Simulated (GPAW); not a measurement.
# Core-hole calculation of the Si K edge in Si on a B site in HfB2, part 2 of 3

Aim: near-edge spectra at the defect, next to it and farther off in Si on a B site in HfB2.

GPAW 26.7.0; X-ray absorption from dipole matrix elements to empty bands, plane-wave PAW PBE.

So far. Step 3 (The field without a hole): The mesh shows no gap, so the system is treated as a metal and the core electron is put at the Fermi level (neutral cell).

**5. Spectrum with XCH, Si atom 9**

The holes are 6.3 Å apart. In GPAW the data set carries the hole's charge, so charge=0 means a charged cell and charge=-1 a neutral one. The excited electron is kept in the cell, where it fills the lowest empty states and screens the hole. After the field has converged, empty bands are computed with the density fixed and the dipole matrix elements are summed.

The absorber has 3 B at 1.93 Å (trigonal planar; the defect atom itself).

xas.py reads:

```python
import numpy as np
from ase import Atoms
from ase.parallel import parprint, paropen
from gpaw import GPAW, PW, FermiDirac, Mixer, MixerDif, setup_paths
from gpaw.test import gen
setup_paths.insert(0, '.')
gen('Si', name='fch1s', xcname='PBE', corehole=(1, 0, 1), write_xml=True)
from gpaw.mpi import world
world.barrier()

atoms = Atoms('Hf8SiB15',
    cell=[[6.28, 0, 0],
     [-3.14, 5.43863954, 0],
     [0, 0, 6.96]],
    scaled_positions=[[0.9946544, 0.9967876, 0.9947128],
     [0.9947491, 0.9968474, 0.5059151],
     [0.0007197, 0.4998325, 0.9969788],
     [0.5038218, 0.9968478, 0.9946189],
     [0.0008137, 0.4998688, 0.5039026],
     [0.503714, 0.9967937, 0.5060882],
     [0.5036423, 0.5057432, 0.9944615],
     [0.5036541, 0.5057803, 0.5059902],
     [0.3344857, 0.1666309, 0.2502328],
     [0.3336603, 0.1663057, 0.7501102],
     [0.3344655, 0.6667022, 0.2502817],
     [0.8342954, 0.1662408, 0.2507874],
     [0.3320901, 0.6655653, 0.7502938],
     [0.8346692, 0.1680814, 0.7504086],
     [0.834108, 0.6665456, 0.2501518],
     [0.8346511, 0.6655897, 0.7501329],
     [0.1567243, 0.3444693, 0.2502833],
     [0.1673955, 0.3325529, 0.7500924],
     [0.1564088, 0.8108581, 0.2506931],
     [0.6901205, 0.3444326, 0.2508985],
     [0.1674716, 0.8339218, 0.7504343],
     [0.6663552, 0.3326509, 0.7504051],
     [0.6675074, 0.8331142, 0.250248],
     [0.6671771, 0.8330905, 0.7502303]],
    magmoms=[0.0, 0.0, 0.0, 0.0, 0.0, 0.0, 0.0, 0.0, 0.5, 0.0, 0.0, 0.0, 0.0, 0.0, 0.0, 0.0, 0.0, 0.0, 0.0, 0.0, 0.0, 0.0, 0.0, 0.0],
    pbc=True)
atoms.calc = calc = GPAW(legacy_gpaw=True, mode=PW(400), xc='PBE', setups={8: 'fch1s'},
    kpts={'size': (4, 4, 3), 'gamma': True}, occupations=FermiDirac(0.1),
    charge=-1, mixer=MixerDif(0.05, 8, 50), maxiter=150,
    convergence={'density': 0.0001}, txt='scf.txt')
energy = atoms.get_potential_energy() + calc.get_reference_energy()
ef = calc.get_fermi_level()
out = dict(energy=energy, fermi=ef, forces=atoms.get_forces().tolist(), magmoms=atoms.get_magnetic_moments().tolist())
parprint(f'all-electron energy {energy:.4f} eV, Fermi level {ef:.4f} eV')
ev = np.array([[calc.get_eigenvalues(k, s) for k in range(len(calc.get_ibz_k_points()))] for s in range(calc.get_number_of_spins())])
out['homo'], out['lumo'], out['counts'] = ev[ev < ef].max(), ev[ev > ef].min(), sorted(set((ev < ef).sum((0, 2)).tolist()))
out['filled'] = (ev[:, 0] < ef).sum(1).tolist()

from ase.units import Ha
from gpaw.xas import dipole_matrix_elements
nb = int(calc.get_number_of_electrons() / 2) + 153
top, nb = nb, nb + 8 + nb // 12
nscf = calc.fixed_density(kpts={'size': (5, 5, 4), 'gamma': True}, nbands=nb,
    convergence={'bands': top, 'eigenstates': 1e-5}, maxiter=60, txt='nscf.txt')
cell = atoms.cell.array
ops = [cell.T @ U.T @ np.linalg.inv(cell.T) for U in nscf.wfs.kd.symmetry.op_scc]
E = np.arange(-6, 28, 0.1)
fwhm = np.interp(E, [4, 25], [0.9, 3.5])
Y, X, zero, highest = 0, 0, 1e9, 1e9
for spin in range(nscf.get_number_of_spins()):
    wfs = nscf.wfs
    A = dipole_matrix_elements(wfs.setups[8])
    eps = np.zeros((wfs.kd.nibzkpts, nb))
    d = np.zeros((3, A.shape[1], wfs.kd.nibzkpts, nb), complex)
    for kpt in wfs.kpt_u:
        if kpt.s == spin and 8 in kpt.P_ani:
            eps[kpt.k] = kpt.eps_n * Ha
            d[:, :, kpt.k] = (kpt.weight * wfs.nspins / 2) ** 0.5 * np.inner(A, kpt.P_ani[8])
    world.sum(eps)
    world.sum(d)
    T = np.einsum('amkn,bmkn->abkn', d, d.conj()).real
    T = sum(np.einsum('ai,ijkn,bj->abkn', R, T, R) for R in ops) / len(ops)
    empty = eps > ef
    zero, highest = min(zero, eps[empty].min()), min(highest, eps[:, top - 1].min())
    lines = [(eps, T, empty)] if spin == 0 else lines + [(eps, T, empty)]
for eps, T, empty in lines:
    f = np.einsum('aakn->akn', T).reshape(3, -1)
    x = eps.ravel() - zero
    w = np.interp(x, E, fwhm) / 2.35482
    g = np.exp(-0.5 * ((E[:, None] - x) / w) ** 2) / (w * (2 * np.pi) ** 0.5)
    Y = Y + (f * empty.ravel()) @ g.T
    X = X + (f * ~empty.ravel()) @ g.T
out.update(E=E.round(2).tolist(), xas=Y.tolist(), xes=X.tolist(), zero=zero, valid=highest - zero, nk=len(eps), nb=nb)
for i in range(0, len(E), 10):
    parprint(f'{E[i]:7.2f}', *(f'{v:10.3e}' for v in Y[:, i]))
import json
with paropen('out.json', 'w') as f:
    json.dump(out, f)
```

The run is started by

```
OMP_NUM_THREADS=1 mpirun -n 4 gpaw python xas.py
```

Numbers of over 12 decimals in the logs are rounded to 6 here.

The log of the run:

```text
Input parameters:
  charge: -1
  convergence: {density: 0.0001}
  kpts: {gamma: True,
         size: (4, 4, 3)}
  maxiter: 150
  mixer: {backend: pulay,
          beta: 0.05,
          method: difference,
          nmaxold: 8,
          weight: 50}
  mode: {ecut: 400.0,
         name: pw}
  occupations: {fixmagmom: False,
                name: fermi-dirac,
                width: 0.1}
  setups: {8: fch1s}
  xc: PBE

Initialize ...

[... PAW data sets ...]

Reference energy: -3295156.202416  # eV

Spin-polarized calculation.
Initial magnetic moment: 0.500000

[... convergence settings ...]
Symmetries present (total): 1
  [... symmetry matrices ...]

48 k-points: 4 x 4 x 3 Monkhorst-Pack grid + [1/8,1/8,0.000000]
26 k-points in the irreducible part of the Brillouin zone
       k-points in crystal coordinates                weights
   0:     0.00000000    0.00000000    0.00000000          1/48
   1:     0.00000000    0.00000000    0.33333333          2/48
   2:     0.00000000    0.25000000   -0.33333333          2/48
   3:     0.00000000    0.25000000    0.00000000          2/48
   4:     0.00000000    0.25000000    0.33333333          2/48
   5:     0.00000000    0.50000000    0.00000000          1/48
   6:     0.00000000    0.50000000    0.33333333          2/48
   7:     0.25000000   -0.25000000   -0.33333333          2/48
   8:     0.25000000   -0.25000000    0.00000000          2/48
   9:     0.25000000   -0.25000000    0.33333333          2/48
          ...
  25:     0.50000000    0.50000000    0.33333333          2/48

Wave functions: Plane wave expansion
  Cutoff energy: 400.000 eV
  Number of coefficients (min, max): 4303, 4337
  Pulay-stress correction: 0.000000 eV/Ang^3 (de/decut=0.000000)
  Using FFTW library
  Wavefunction extrapolation:
    Improved wavefunction reuse through dual PAW basis

Occupation numbers: Fermi-Dirac:
  width: 0.1000  # eV

Eigensolver
   Davidson(niter=2)

Densities:
  Coarse grid: 30*30*35 grid
  Fine grid: 60*60*70 grid
  Total Charge: 0.000000

Density mixing:
  Method: difference
  Backend: pulay
  Linear mixing parameter: 0.05
  old densities: 8
  Width of damping distribution: 1.1
  Damping of long wavelength oscillations: 50

[... Hamiltonian set-up ...]
Number of atoms: 24
Number of atomic orbitals: 168
Number of bands in calculation: 92
Number of valence electrons: 146
Bands to converge: occupied

... initialized

Initializing position-dependent things.

Density initialized from atomic densities
Creating initial wave functions:
  92 bands from LCAO basis set

              Hf     Hf
        Hf      Hf
         B       B
            B       B
           B  HB   B HB
        Hf      Hf
         B       B
            B       B
           B   Si  B  B

Atomic positions and initial magnetic moments

Positions:
   0 Hf     3.116517    5.421168    6.923201    ( 0.0000,  0.0000,  0.0000)
   1 Hf     3.116924    5.421494    3.521169    ( 0.0000,  0.0000,  0.0000)
   2 Hf    -1.564954    2.718409    6.938972    ( 0.0000,  0.0000,  0.0000)
   3 Hf     0.033899    5.421496    6.922548    ( 0.0000,  0.0000,  0.0000)
   4 Hf    -1.564478    2.718606    3.507162    ( 0.0000,  0.0000,  0.0000)
   5 Hf     0.033392    5.421202    3.522374    ( 0.0000,  0.0000,  0.0000)
   6 Hf     1.574840    2.750555    6.921452    ( 0.0000,  0.0000,  0.0000)
[...]
21 B      3.140187    1.809168    5.222819    ( 0.0000,  0.0000,  0.0000)
  22 B      1.575968    4.531008    1.741726    ( 0.0000,  0.0000,  0.0000)
  23 B      1.573968    4.530879    5.221603    ( 0.0000,  0.0000,  0.0000)

Unit cell:
           periodic     x           y           z      points  spacing
  1. axis:    yes    6.280000    0.000000    0.000000    30     0.1813
  2. axis:    yes   -3.140000    5.438640    0.000000    30     0.1813
  3. axis:    yes    0.000000    0.000000    6.960000    35     0.1989

[...]
Converged after 23 iterations.

Dipole moment: (1.131251, 0.400194, 5.259517) |e|*Ang

Total magnetic moment: (0.000000, 0.000000, -0.006462)
Local magnetic moments:
   0 Hf ( 0.000000,  0.000000,  0.001574)
   1 Hf ( 0.000000,  0.000000,  0.001575)
   2 Hf ( 0.000000,  0.000000,  0.000020)
   3 Hf ( 0.000000,  0.000000,  0.001581)
   4 Hf ( 0.000000,  0.000000,  0.000027)
   5 Hf ( 0.000000,  0.000000,  0.001574)
   6 Hf ( 0.000000,  0.000000,  0.001579)
   7 Hf ( 0.000000,  0.000000,  0.001576)
   8 Si ( 0.000000,  0.000000, -0.070863)
   9 B  ( 0.000000,  0.000000, -0.000116)
  10 B  ( 0.000000,  0.000000, -0.000037)
  11 B  ( 0.000000,  0.000000, -0.000037)
  12 B  ( 0.000000,  0.000000,  0.000008)
  13 B  ( 0.000000,  0.000000,  0.000008)
  14 B  ( 0.000000,  0.000000, -0.000037)
  15 B  ( 0.000000,  0.000000,  0.000008)
[...]
21 B  ( 0.000000,  0.000000,  0.000077)
  22 B  ( 0.000000,  0.000000,  0.000038)
  23 B  ( 0.000000,  0.000000, -0.000079)

Energy contributions relative to reference atoms: (reference = -3295156.202416)

Kinetic:       +266.586252
Potential:     -232.958081
External:        +0.000000
XC:            -241.316745
Entropy (-ST):   -0.142969
Local:           -4.076753
SIC:             +0.000000
--------------------------
Free energy:   -211.908296
Extrapolated:  -211.836811

Spin contamination: 0.300238 electrons
Showing only first 2 kpts
                      Up                     Down
 Kpt  Band  Eigenvalues  Occupancy  Eigenvalues  Occupancy
  0    71     13.00757    0.99039     13.00183    0.99092
  0    72     13.00849    0.99030     13.00274    0.99084
  0    73     13.91072    0.01217     13.91198    0.01202
  0    74     13.91113    0.01212     13.91240    0.01197

  1    71     13.38944    0.69346     13.38347    0.70602
  1    72     13.39056    0.69109     13.38455    0.70376
  1    73     13.93333    0.00973     13.89610    0.01406
  1    74     14.08270    0.00220     14.07904    0.00228

Fermi level: 13.47108

No gap
No difference between direct/indirect transitions

Forces in eV/Ang:
  0 Hf    0.12539    0.07005    0.11884
  1 Hf    0.12116    0.06147   -0.12062
  2 Hf   -0.00107   -0.00365   -0.02656
  3 Hf   -0.12869    0.06388    0.13032
  4 Hf   -0.00343   -0.00535    0.01661
  5 Hf   -0.12088    0.06963   -0.12759
  6 Hf    0.00233   -0.13275    0.13686
[...]
21 B    -0.03775   -0.02043   -0.00431
 22 B    -0.00199    0.00255    0.00766
 23 B     0.00836    0.00068    0.00593
Scalar-relativistic atomic PBE calculation for Si (Silicon, Z=14)
Core hole in 1s state (1s occupation: 1.0)
450 radial gridpoints.
|------------------------------------------------|
|------------------------------------------------|
[... the atom generator's iteration count ...]

Energy contributions:
-------------------------
Kinetic:     +221.745190
XC:           -16.785200
Potential:   -426.372331
-------------------------
Total:       -221.412342

state      eigenvalue         ekin         rmax
-----------------------------------------------
1s^1.0 :   -71.206846    96.114624        0.072
2s^2.0 :    -6.491723    14.943914        0.433
2p^6.0 :    -4.995075    14.633345        0.356
3s^2.0 :    -0.832019     2.235437        1.584
3p^2.0 :    -0.528006     1.735896        1.752
-----------------------------------------------
(units: Bohr and Hartree)

Generating PAW setup
Kinetic energy of the core from tauc = 214.240136
Cutoffs:
rc(s)=2.000
rc(p)=2.000
rc(d)=2.000
rc(vbar)=1.800
rc(comp)=2.000
rc(nct)=2.000

Kinetic energy of the core states: 213.802523
Charge: 1.0
Core electrons: 9.0
Valence electrons: 4.0
Pseudo-core charge: 0.074419
Shape function alpha=2.500
Pseudo-electron charge 4.463919
state    eigenvalue         norm
--------------------------------
3s(2) :    -0.832019     1.189601
*s    :     0.167981
3p(2) :    -0.528006     1.005149
*p    :     0.471994
*d    :     0.000000
--------------------------------

Diagonalizing with gridspacing h=0.050

state   all-electron     PAW
-------------------------------
3s:      -0.832019    -0.832268
3p:      -0.528006    -0.528057
*d:                   -0.145245
*f:                   -0.019937
-------------------------------
all-electron energy -3295368.0392 eV, Fermi level 13.4711 eV
  -6.00  2.312e-61  2.306e-61  2.226e-61
  -5.00  6.900e-45  6.882e-45  7.340e-45
  -4.00  2.235e-31  2.229e-31  2.607e-31
  -3.00  8.011e-21  7.990e-21  1.008e-20
  -2.00  3.336e-13  3.329e-13  4.416e-13
  -1.00  1.893e-08  1.891e-08  2.652e-08
  -0.00  2.494e-06  2.493e-06  4.288e-06
[...]
25.00  6.606e-06  6.595e-06  7.760e-06
  26.00  6.745e-06  6.734e-06  8.165e-06
  27.00  7.105e-06  7.093e-06  8.648e-06
```

Elapsed: 19 min, on 4 MPI ranks of Arm Neoverse V2, shared host; peak memory 1.2 GiB.

The Si K spectrum, Si atom 9, excited-electron core hole (neutral cell) (energy from the lowest empty level; intensity scaled to a mean of 1 over the first 20 eV):

| E (eV) | isotropic | ε ∥ x | ε ∥ z |
| --- | --- | --- | --- |
| -2.00 | 0.00 | 0.00 | 0.00 |
| -1.25 | 0.00 | 0.00 | 0.00 |
| -0.50 | 0.05 | 0.04 | 0.06 |
| 0.25 | 0.46 | 0.36 | 0.66 |
| 1.00 | 0.63 | 0.55 | 0.78 |
| 1.75 | 0.60 | 0.65 | 0.51 |
| 2.50 | 0.61 | 0.69 | 0.46 |
| 3.25 | 0.65 | 0.69 | 0.58 |
| 4.00 | 0.60 | 0.64 | 0.50 |
| 4.75 | 0.64 | 0.66 | 0.60 |
| 5.50 | 0.90 | 0.84 | 1.01 |
| 6.25 | 1.15 | 0.93 | 1.58 |
| 7.00 | 1.02 | 0.74 | 1.57 |
| 7.75 | 1.00 | 0.77 | 1.46 |
| 8.50 | 1.15 | 1.02 | 1.40 |
| 9.25 | 1.47 | 1.61 | 1.19 |
| 10.00 | 1.85 | 2.12 | 1.30 |
| 10.75 | 1.94 | 2.12 | 1.57 |
| 11.50 | 1.74 | 1.83 | 1.56 |
| 12.25 | 1.40 | 1.45 | 1.31 |
| 13.00 | 1.07 | 1.08 | 1.06 |
| 13.75 | 0.93 | 0.93 | 0.92 |
| 14.50 | 0.96 | 1.04 | 0.81 |
| 15.25 | 1.09 | 1.30 | 0.67 |
| 16.00 | 1.17 | 1.50 | 0.53 |
| 16.75 | 1.11 | 1.45 | 0.43 |
| 17.50 | 0.90 | 1.18 | 0.36 |
| 18.25 | 0.69 | 0.87 | 0.32 |
| 19.00 | 0.54 | 0.64 | 0.33 |
| 19.75 | 0.47 | 0.50 | 0.40 |
| 20.50 | 0.45 | 0.43 | 0.49 |
| 21.25 | 0.46 | 0.42 | 0.54 |
| 22.00 | 0.50 | 0.46 | 0.57 |
| 22.75 | 0.55 | 0.53 | 0.60 |
| 23.50 | 0.61 | 0.59 | 0.65 |
| 24.25 | 0.65 | 0.62 | 0.70 |
| 25.00 | 0.67 | 0.63 | 0.74 |
| 25.75 | 0.68 | 0.64 | 0.77 |
| 26.50 | 0.71 | 0.66 | 0.80 |
| 27.25 | 0.74 | 0.69 | 0.84 |

Main maxima below 24 eV (height): 3.4 eV (0.66), 6.3 eV (1.15), 10.6 eV (1.95) and 16.1 eV (1.17). A K edge sees empty p states on the absorber.

The total-energy difference is 1836.33 eV. The tabulated edge of the element is 1839 eV. The functional leaves an error of a few eV in such absolute values.

**6. Reference energy of the cell**

The absorbing element, whose data set is made anew, changes for the next run, so it gets a reference energy of its own.

scf.py reads:

```python
import numpy as np
from ase import Atoms
from ase.parallel import parprint, paropen
from gpaw import GPAW, PW, FermiDirac, Mixer, MixerDif, setup_paths
from gpaw.test import gen
setup_paths.insert(0, '.')
gen('B', name='nch1s', xcname='PBE', corehole=(1, 0, 0), write_xml=True)
from gpaw.mpi import world
world.barrier()

atoms = Atoms('Hf8SiB15',
    cell=[[6.28, 0, 0],
     [-3.14, 5.43863954, 0],
     [0, 0, 6.96]],
    scaled_positions=[[0.9946544, 0.9967876, 0.9947128],
     [0.9947491, 0.9968474, 0.5059151],
     [0.0007197, 0.4998325, 0.9969788],
     [0.5038218, 0.9968478, 0.9946189],
     [0.0008137, 0.4998688, 0.5039026],
     [0.503714, 0.9967937, 0.5060882],
     [0.5036423, 0.5057432, 0.9944615],
     [0.5036541, 0.5057803, 0.5059902],
     [0.3344857, 0.1666309, 0.2502328],
     [0.3336603, 0.1663057, 0.7501102],
     [0.3344655, 0.6667022, 0.2502817],
     [0.8342954, 0.1662408, 0.2507874],
     [0.3320901, 0.6655653, 0.7502938],
     [0.8346692, 0.1680814, 0.7504086],
     [0.834108, 0.6665456, 0.2501518],
     [0.8346511, 0.6655897, 0.7501329],
     [0.1567243, 0.3444693, 0.2502833],
     [0.1673955, 0.3325529, 0.7500924],
     [0.1564088, 0.8108581, 0.2506931],
     [0.6901205, 0.3444326, 0.2508985],
     [0.1674716, 0.8339218, 0.7504343],
     [0.6663552, 0.3326509, 0.7504051],
     [0.6675074, 0.8331142, 0.250248],
     [0.6671771, 0.8330905, 0.7502303]],
    magmoms=[0.0, 0.0, 0.0, 0.0, 0.0, 0.0, 0.0, 0.0, 0.5, 0.0, 0.0, 0.0, 0.0, 0.0, 0.0, 0.0, 0.0, 0.0, 0.0, 0.0, 0.0, 0.0, 0.0, 0.0],
    pbc=True)
atoms.calc = calc = GPAW(legacy_gpaw=True, mode=PW(400), xc='PBE', setups={19: 'nch1s'},
    kpts={'size': (4, 4, 3), 'gamma': True}, occupations=FermiDirac(0.1),
    charge=0, mixer=MixerDif(0.05, 8, 50), maxiter=150,
    convergence={'density': 0.0001}, txt='scf.txt')
energy = atoms.get_potential_energy() + calc.get_reference_energy()
ef = calc.get_fermi_level()
out = dict(energy=energy, fermi=ef, forces=atoms.get_forces().tolist(), magmoms=atoms.get_magnetic_moments().tolist())
parprint(f'all-electron energy {energy:.4f} eV, Fermi level {ef:.4f} eV')
ev = np.array([[calc.get_eigenvalues(k, s) for k in range(len(calc.get_ibz_k_points()))] for s in range(calc.get_number_of_spins())])
out['homo'], out['lumo'], out['counts'] = ev[ev < ef].max(), ev[ev > ef].min(), sorted(set((ev < ef).sum((0, 2)).tolist()))
out['filled'] = (ev[:, 0] < ef).sum(1).tolist()
import json
with paropen('out.json', 'w') as f:
    json.dump(out, f)
```

The run is started by

```
OMP_NUM_THREADS=1 mpirun -n 4 gpaw python scf.py
```

The log of the run:

```text
Input parameters:
  convergence: {density: 0.0001}
  kpts: {gamma: True,
         size: (4, 4, 3)}
  maxiter: 150
  mixer: {backend: pulay,
          beta: 0.05,
          method: difference,
          nmaxold: 8,
          weight: 50}
  mode: {ecut: 400.0,
         name: pw}
  occupations: {fixmagmom: False,
                name: fermi-dirac,
                width: 0.1}
  setups: {19: nch1s}
  xc: PBE

Initialize ...

[...]
2s(2) :    -0.347030     1.005232
*s    :     0.652970
2p(1) :    -0.132526     0.982729
*p    :     0.867474
*d    :     0.000000
--------------------------------

Diagonalizing with gridspacing h=0.050

state   all-electron     PAW
-------------------------------
2s:      -0.347030    -0.347449
2p:      -0.132526    -0.132867
*d:                    0.040435
*f:                    0.071313
-------------------------------
all-electron energy -3297204.3725 eV, Fermi level 13.2689 eV
[key lines of the parts left out:]
Converged after 24 iterations.
Dipole moment: (1.201851, 0.419686, 5.331941) |e|*Ang
Free energy:   -186.828668
Fermi level: 13.26892
```

The job ended after 4.6 min (4 MPI ranks; peak memory 0.62 GiB).

Reference energy: -3297204.373 eV with the cores included.

[end of part 2 of 3]

[Banner, clock and machine lines of the logs are left out without a mark of their own.]

[Logs are printed without paths, hosts, clocks, repeated set-up lines and the standing remarks that a program may print on its own settings, such as how far it seeks lower states.]

[Hosts, paths, dates, database ids (printed as entryN), source tags and the programs' standing remarks are cut or masked in the printed files.]

[Lists of maxima count a maximum above −3 eV only where it reaches 4 % of the highest in the window and stands out from its surroundings by 2 % of it (1.5 % where it reaches 55 %); shoulders and weaker maxima are passed over, and of the rest the first, up to two pre-edge ones and the few strongest are named.]
